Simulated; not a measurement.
## Collinear magnetic orders of FeO (Wuestite)

Aim: find out whether FeO (Wuestite) carries moments, and which collinear order costs least.

Method: PBEsol with U = 5.85 eV on Fe d; plane-wave spin-polarised DFT, collinear, default PAW files, self-consistent single point.

This is a report of a sequence of runs, with most program output left out.

### 1. Starting point

It takes space group R-3m (No. 166, trigonal). Conventional cell: a = 3.038 Å, b = 3.038 Å, c = 7.559 Å, α = 90.00°, β = 90.00°, γ = 120.00°. Fe has 6 O at 2.16 Å nearest. O has 6 Fe at 2.16 Å nearest. Farther neighbours and most contacts between anions are not listed.

### 2. Order 1, typed as ferro +

The density is converged from the given moments; the state reached depends on that start.

All moments start parallel, the simplest order.

input.yaml

```yaml
crystal:
  lattice:
    - [1.5188209023, 0.8768916568, 2.5195772846]
    - [-1.5188209023, 0.8768916568, 2.5195772846]
    - [0.0, -1.7537833135, 2.5195772846]
  atoms:
    - { symbol: Fe, position: [0.0, 0.0, 0.0], spin: 4.0 }
    - { symbol: O, position: [0.5, 0.5, 0.5] }
magnetization:
  spin_polarized: true
kpoints:
  mp_grid: { grid: [12, 12, 12] }
hamiltonian:
  xc: pbesol
  hubbard: { sites: [{ species: Fe, l: d, u_eff: 5.85 }] }
scf:
  occupations: { method: fermi_dirac, width: 0.05 }
checkpoint:
  write: ground.run
  compress: false
  write_wavefunctions: false
  write_every: 100000
```

Started as:

```bash
dft run input.yaml --threads 2 --pin off --max-ram 5120MiB --backend cpu --events-out ev --progress --plain --runs-dir out
```

Wall time 50 s (2 threads of Arm Neoverse V2, shared host); peak memory 1.2 GiB; 95 s of CPU time.

Site moment by atom:

```
atom  site moment (μB)
 Fe1              3.50
  O2              0.17
```

The run ends ferromagnetic, with moments up to 3.50 μB.

### 3. Start 2: antiferro q=(0,0,1/2) +−

Wavevectors q are in fractions of the reciprocal vectors of the first cell as typed.

Now an order with opposed moments, at the same cutoff and smearing.

The shells start from the occupation matrices of the lowest run so far, in the hope that the orders share one orbital state.

The cell is doubled to 4 atoms to hold this order.

input.yaml

```yaml
crystal:
  lattice:
    - [1.5188209023, 0.8768916568, 2.5195772846]
    - [-1.5188209023, 0.8768916568, 2.5195772846]
    - [0.0, -3.507566627, 5.0391545692]
  atoms:
    - { symbol: Fe, position: [0.0, 0.0, 0.0], spin: 4.0 }
    - { symbol: Fe, position: [0.0, 0.0, 0.5], spin: -4.0 }
    - { symbol: O, position: [0.5, 0.5, 0.25] }
    - { symbol: O, position: [0.5, 0.5, 0.75] }
magnetization:
  spin_polarized: true
kpoints:
  mp_grid: { grid: [12, 12, 6] }
hamiltonian:
  xc: pbesol
  hubbard:
    occupation_matrices:
      a0_more:
        matrix:
          - [0.9976, 0.0, 0.0, 0.0, 0.0]
          - [0.0, 0.9967, 0.0, 0.0, -0.0008]
          - [0.0, 0.0, 0.9967, -0.0008, 0.0]
          - [0.0, 0.0, -0.0008, 0.9975, 0.0]
          - [0.0, -0.0008, 0.0, 0.0, 0.9975]
      a0_less:
        matrix:
          - [0.9792, 0.0, 0.0, 0.0, 0.0]
          - [0.0, 0.0718, 0.0, 0.0, 0.0299]
          - [0.0, 0.0, 0.0718, 0.0299, 0.0]
          - [0.0, 0.0, 0.0299, 0.0609, 0.0]
          - [0.0, 0.0299, 0.0, 0.0, 0.0609]
    sites:
      - { site: 0, l: d, u_eff: 5.85, starting_ns: [{ spin: up, occupation_matrix: a0_more }, { spin: down, occupation_matrix: a0_less }] }
      - { site: 1, l: d, u_eff: 5.85, starting_ns: [{ spin: up, occupation_matrix: a0_less }, { spin: down, occupation_matrix: a0_more }] }
scf:
  occupations: { method: fermi_dirac, width: 0.05 }
  lower_state_search: "off"
checkpoint:
  write: ground.run
  compress: false
  write_wavefunctions: false
  write_every: 100000
```

Run time: 19 s. Hardware: 2 threads; peak memory 0.75 GiB; 38 s of CPU time.

Site moment by atom:

```
atom  site moment (μB)
 Fe1              3.46
 Fe2             -3.46
  O3              0.00
  O4              0.00
```

The run ends antiferromagnetic, with moments up to 3.46 μB, 17.7 meV an atom below the first run in free energy.

### 4. Run 3 (antiferro q=(0,1/2,1/2) +−)

The shells start from the occupation matrices of the lowest run so far, in the hope that the orders share one orbital state.

This order needs a doubled cell of 4 atoms.

This run holds the same structure in another cell (b 3.070 → 6.140 Å, c 6.140 → 5.336 Å, α 59.3 → 29.7°, β 59.3 → 54.0°).

input.yaml

```yaml
crystal:
  lattice:
    - [1.5188209023, 0.8768916568, 2.5195772846]
    - [-3.0376418046, 1.7537833136, 5.0391545692]
    - [-1.5188209023, -0.8768916567, 5.0391545692]
  atoms:
    - { symbol: Fe, position: [0.0, 0.0, 0.0], spin: 4.0 }
    - { symbol: Fe, position: [0.0, 0.5, 0.0], spin: -4.0 }
    - { symbol: O, position: [0.5, 0.0, 0.5] }
    - { symbol: O, position: [0.5, 0.5, 0.5] }
magnetization:
  spin_polarized: true
kpoints:
  mp_grid: { grid: [12, 6, 12] }
hamiltonian:
  xc: pbesol
  hubbard:
    occupation_matrices:
      a0_more:
        matrix:
          - [0.9955, 0.0, 0.0003, 0.0002, 0.0]
          - [0.0, 0.9955, 0.0, 0.0, -0.0015]
          - [0.0003, 0.0, 0.9956, -0.0015, 0.0]
          - [0.0002, 0.0, -0.0015, 0.997, 0.0]
          - [0.0, -0.0015, 0.0, 0.0, 0.9972]
      a0_less:
        matrix:
          - [0.9856, 0.0, 0.0091, 0.0055, 0.0]
          - [0.0, 0.0774, 0.0, 0.0, 0.0358]
          - [0.0091, 0.0, 0.0767, 0.0361, 0.0]
          - [0.0055, 0.0, 0.0361, 0.0645, 0.0]
          - [0.0, 0.0358, 0.0, 0.0, 0.0632]
    sites:
      - { site: 0, l: d, u_eff: 5.85, starting_ns: [{ spin: up, occupation_matrix: a0_more }, { spin: down, occupation_matrix: a0_less }] }
      - { site: 1, l: d, u_eff: 5.85, starting_ns: [{ spin: up, occupation_matrix: a0_less }, { spin: down, occupation_matrix: a0_more }] }
scf:
  occupations: { method: fermi_dirac, width: 0.05 }
  lower_state_search: "off"
checkpoint:
  write: ground.run
  compress: false
  write_wavefunctions: false
  write_every: 100000
```

The job ended after 1.8 min (2 threads; peak memory 1.9 GiB).

Site moment by atom:

```
atom  site moment (μB)
 Fe1              3.49
 Fe2             -3.49
  O3             -0.04
  O4              0.04
```

The run ends antiferromagnetic, with moments up to 3.49 μB, 1.16 meV an atom above the first run in free energy.

### 5. Start 4: antiferro q=(1/2,1/2,1/2) +−

To compare like with like, the orbital state of the lowest run so far is carried over.

This order needs a doubled cell of 4 atoms.

This run holds the same structure in another cell (a 3.070 → 6.140 Å, b 6.140 → 5.336 Å, α 29.7 → 33.1°, β 54.0 → 29.7°, γ 59.3 → 29.7°).

input.yaml, the sections that differ from step 4:

```yaml
crystal:
  lattice:
    - [3.0376418046, 1.7537833136, 5.0391545692]
    - [0.0, 1.7537833136, 5.0391545692]
    - [1.5188209023, -0.8768916567, 5.0391545692]
  atoms:
    - { symbol: Fe, position: [0.0, 0.0, 0.0], spin: 4.0 }
    - { symbol: Fe, position: [0.5, 0.0, 0.0], spin: -4.0 }
    - { symbol: O, position: [0.75, 0.5, 0.5] }
    - { symbol: O, position: [0.25, 0.5, 0.5] }
kpoints:
  mp_grid: { grid: [6, 12, 12] }
# magnetization, hamiltonian, scf, checkpoint: as in step 4
```

Wall time 12 s (2 threads); peak memory 0.69 GiB; 22 s of CPU time.

The run ends antiferromagnetic, with moments up to 3.46 μB, 19.2 meV an atom below the first run in free energy.

### 6. Order 5, typed as antiferro q=(0,0,1/2) +−

An open shell under U can end in several orbital states, so this order is run again from the occupation matrices of the lowest run so far.

input.yaml

```yaml
crystal:
  lattice:
    - [1.5188209023, 0.8768916568, 2.5195772846]
    - [-1.5188209023, 0.8768916568, 2.5195772846]
    - [0.0, -3.507566627, 5.0391545692]
  atoms:
    - { symbol: Fe, position: [0.0, 0.0, 0.0], spin: 4.0 }
    - { symbol: Fe, position: [0.0, 0.0, 0.5], spin: -4.0 }
    - { symbol: O, position: [0.5, 0.5, 0.25] }
    - { symbol: O, position: [0.5, 0.5, 0.75] }
magnetization:
  spin_polarized: true
kpoints:
  mp_grid: { grid: [12, 12, 6] }
hamiltonian:
  xc: pbesol
  hubbard:
    occupation_matrices:
      a0_more:
        matrix:
          - [0.9955, 0.0, 0.0, 0.0, 0.0]
          - [0.0, 0.9958, 0.0, 0.0, -0.0015]
          - [0.0, 0.0, 0.9958, -0.0015, 0.0]
          - [0.0, 0.0, -0.0015, 0.9969, 0.0]
          - [0.0, -0.0015, 0.0, 0.0, 0.9969]
      a0_less:
        matrix:
          - [0.9859, 0.0, 0.0002, -0.0002, 0.0]
          - [0.0, 0.0764, 0.0, 0.0, 0.0356]
          - [0.0002, 0.0, 0.0764, 0.0356, 0.0]
          - [-0.0002, 0.0, 0.0356, 0.0653, 0.0]
          - [0.0, 0.0356, 0.0, 0.0, 0.0653]
    sites:
      - { site: 0, l: d, u_eff: 5.85, starting_ns: [{ spin: up, occupation_matrix: a0_more }, { spin: down, occupation_matrix: a0_less }] }
      - { site: 1, l: d, u_eff: 5.85, starting_ns: [{ spin: up, occupation_matrix: a0_less }, { spin: down, occupation_matrix: a0_more }] }
scf:
  occupations: { method: fermi_dirac, width: 0.05 }
  lower_state_search: "off"
checkpoint:
  write: ground.run
  compress: false
  write_wavefunctions: false
  write_every: 100000
```

It took 19 s on 2 threads; peak memory 0.75 GiB; 38 s of CPU time.

The run ends antiferromagnetic, with moments up to 3.46 μB, 17.7 meV an atom below the first run in free energy.

It ends on the same state as the earlier run of this order.

### 7. Start 6: ferro +

An open shell under U can end in several orbital states, so this order is run again from the occupation matrices of the lowest run so far.

input.yaml, as its differences from that of step 6:

```diff
@@ -4,8 +4,6 @@
     - [-1.5188209023, 0.8768916568, 2.5195772846]
-    - [0.0, -3.507566627, 5.0391545692]
+    - [0.0, -1.7537833135, 2.5195772846]
   atoms:
     - { symbol: Fe, position: [0.0, 0.0, 0.0], spin: 4.0 }
-    - { symbol: Fe, position: [0.0, 0.0, 0.5], spin: -4.0 }
-    - { symbol: O, position: [0.5, 0.5, 0.25] }
-    - { symbol: O, position: [0.5, 0.5, 0.75] }
+    - { symbol: O, position: [0.5, 0.5, 0.5] }
 magnetization:
@@ -13,3 +11,3 @@
 kpoints:
-  mp_grid: { grid: [12, 12, 6] }
+  mp_grid: { grid: [12, 12, 12] }
 hamiltonian:
@@ -34,3 +32,2 @@
       - { site: 0, l: d, u_eff: 5.85, starting_ns: [{ spin: up, occupation_matrix: a0_more }, { spin: down, occupation_matrix: a0_less }] }
-      - { site: 1, l: d, u_eff: 5.85, starting_ns: [{ spin: up, occupation_matrix: a0_less }, { spin: down, occupation_matrix: a0_more }] }
 scf:
```

The job ended after 9.4 s (2 threads; peak memory 0.54 GiB; 18 s of CPU time).

The run ends ferromagnetic, with moments up to 3.50 μB.

It ends on the same state as the earlier run of this order.

### 8. Run 7 (antiferro q=(0,1/2,1/2) +−)

An open shell under U can end in several orbital states, so this order is run again from the occupation matrices of the lowest run so far.

input.yaml, as its differences from that of step 7:

```diff
@@ -3,6 +3,8 @@
     - [1.5188209023, 0.8768916568, 2.5195772846]
-    - [-1.5188209023, 0.8768916568, 2.5195772846]
-    - [0.0, -1.7537833135, 2.5195772846]
+    - [-3.0376418046, 1.7537833136, 5.0391545692]
+    - [-1.5188209023, -0.8768916567, 5.0391545692]
   atoms:
     - { symbol: Fe, position: [0.0, 0.0, 0.0], spin: 4.0 }
+    - { symbol: Fe, position: [0.0, 0.5, 0.0], spin: -4.0 }
+    - { symbol: O, position: [0.5, 0.0, 0.5] }
     - { symbol: O, position: [0.5, 0.5, 0.5] }
@@ -11,3 +13,3 @@
 kpoints:
-  mp_grid: { grid: [12, 12, 12] }
+  mp_grid: { grid: [12, 6, 12] }
 hamiltonian:
@@ -32,2 +34,3 @@
       - { site: 0, l: d, u_eff: 5.85, starting_ns: [{ spin: up, occupation_matrix: a0_more }, { spin: down, occupation_matrix: a0_less }] }
+      - { site: 1, l: d, u_eff: 5.85, starting_ns: [{ spin: up, occupation_matrix: a0_less }, { spin: down, occupation_matrix: a0_more }] }
 scf:
```

It took 4 min on 2 threads; peak memory 1.9 GiB.

Residual by cycle:

cycle, log10 residual and a bar from the least value:
```
        1        0.9 ##############################
        6       -3.5 ############
       11       -4.8 #######
       16       -4.7 ########
       21       -4.3 #########
       26       -4.5 ########
       30       -3.8 ###########
       35       -4.3 ##########
       40       -4.3 #########
       45       -3.4 #############
       50       -6.6 
       55       -5.5 #####
```

The run was cut off at its time limit.

After 55 cycles the residual stands at 3.4e-6.

The program's message: “Error: SIGTERM received: cancelled by the caller after 55 completed SCF iterations”

### 9. Energies of the orders

Lowest of the starts tried; no proof of the ground state. Ranking, by row:

```
                 typed order        final state  order kept  energy over the lowest (meV an atom)  energy (meV a magnetic atom)  largest moment (μB)  net moment (μB a cell)  atoms
antiferro q=(1/2,1/2,1/2) +-  antiferromagnetic         yes                                     0                             0                3.459                       0      4
    antiferro q=(0,0,1/2) +-  antiferromagnetic         yes                                 1.486                         2.971                 3.46                       0      4
                     ferro +      ferromagnetic         yes                                  19.2                          38.4                3.504                       4      2
  antiferro q=(0,1/2,1/2) +-  antiferromagnetic         yes                                 20.36                         40.73                3.488                       0      4
```

### 10. Summary of results

| Item | Value |
| --- | --- |
| lowest state found | antiferromagnetic (typed antiferro q=(1/2,1/2,1/2) +−) |
| largest site moment in that state | 3.46 μB |
| net moment a cell in that state | 0 μB |
| next state | antiferromagnetic, 2.97 meV a magnetic atom higher |

**Reading.** Of the runs that finished, the antiferromagnetic state from the start «antiferro q=(1/2,1/2,1/2) +−» lies lowest, with moments up to 3.46 μB, 3.0 meV a magnetic atom below the next, another antiferromagnetic state. The moments on Fe change by no more than 2 % between the orders, so they keep their size.

**Limits.** Only 4 distinct end states were reached, which is no proof of the ground state: further patterns and wavevectors are not in the ranking. The cell is a database entry; whether it is the phase that this substance takes at low temperature was not checked, so the results belong to this structure alone. The program's own search for lower states was off in the run that this rests on.

[Logs and program files are shortened in this print: banners, set-up blocks, solver, clock and traceback lines can be left out without a mark of their own.]

[Logs are printed without paths, hosts, clocks, repeated set-up lines and the standing remarks that a program may print on its own settings, such as how far it seeks lower states.]

[Hosts, paths, dates, database ids (printed as entryN), source tags and the programs' standing remarks are cut or masked in the printed files.]

[Where a cell is said to come from a database of computed structures, the database is the Materials Project.]
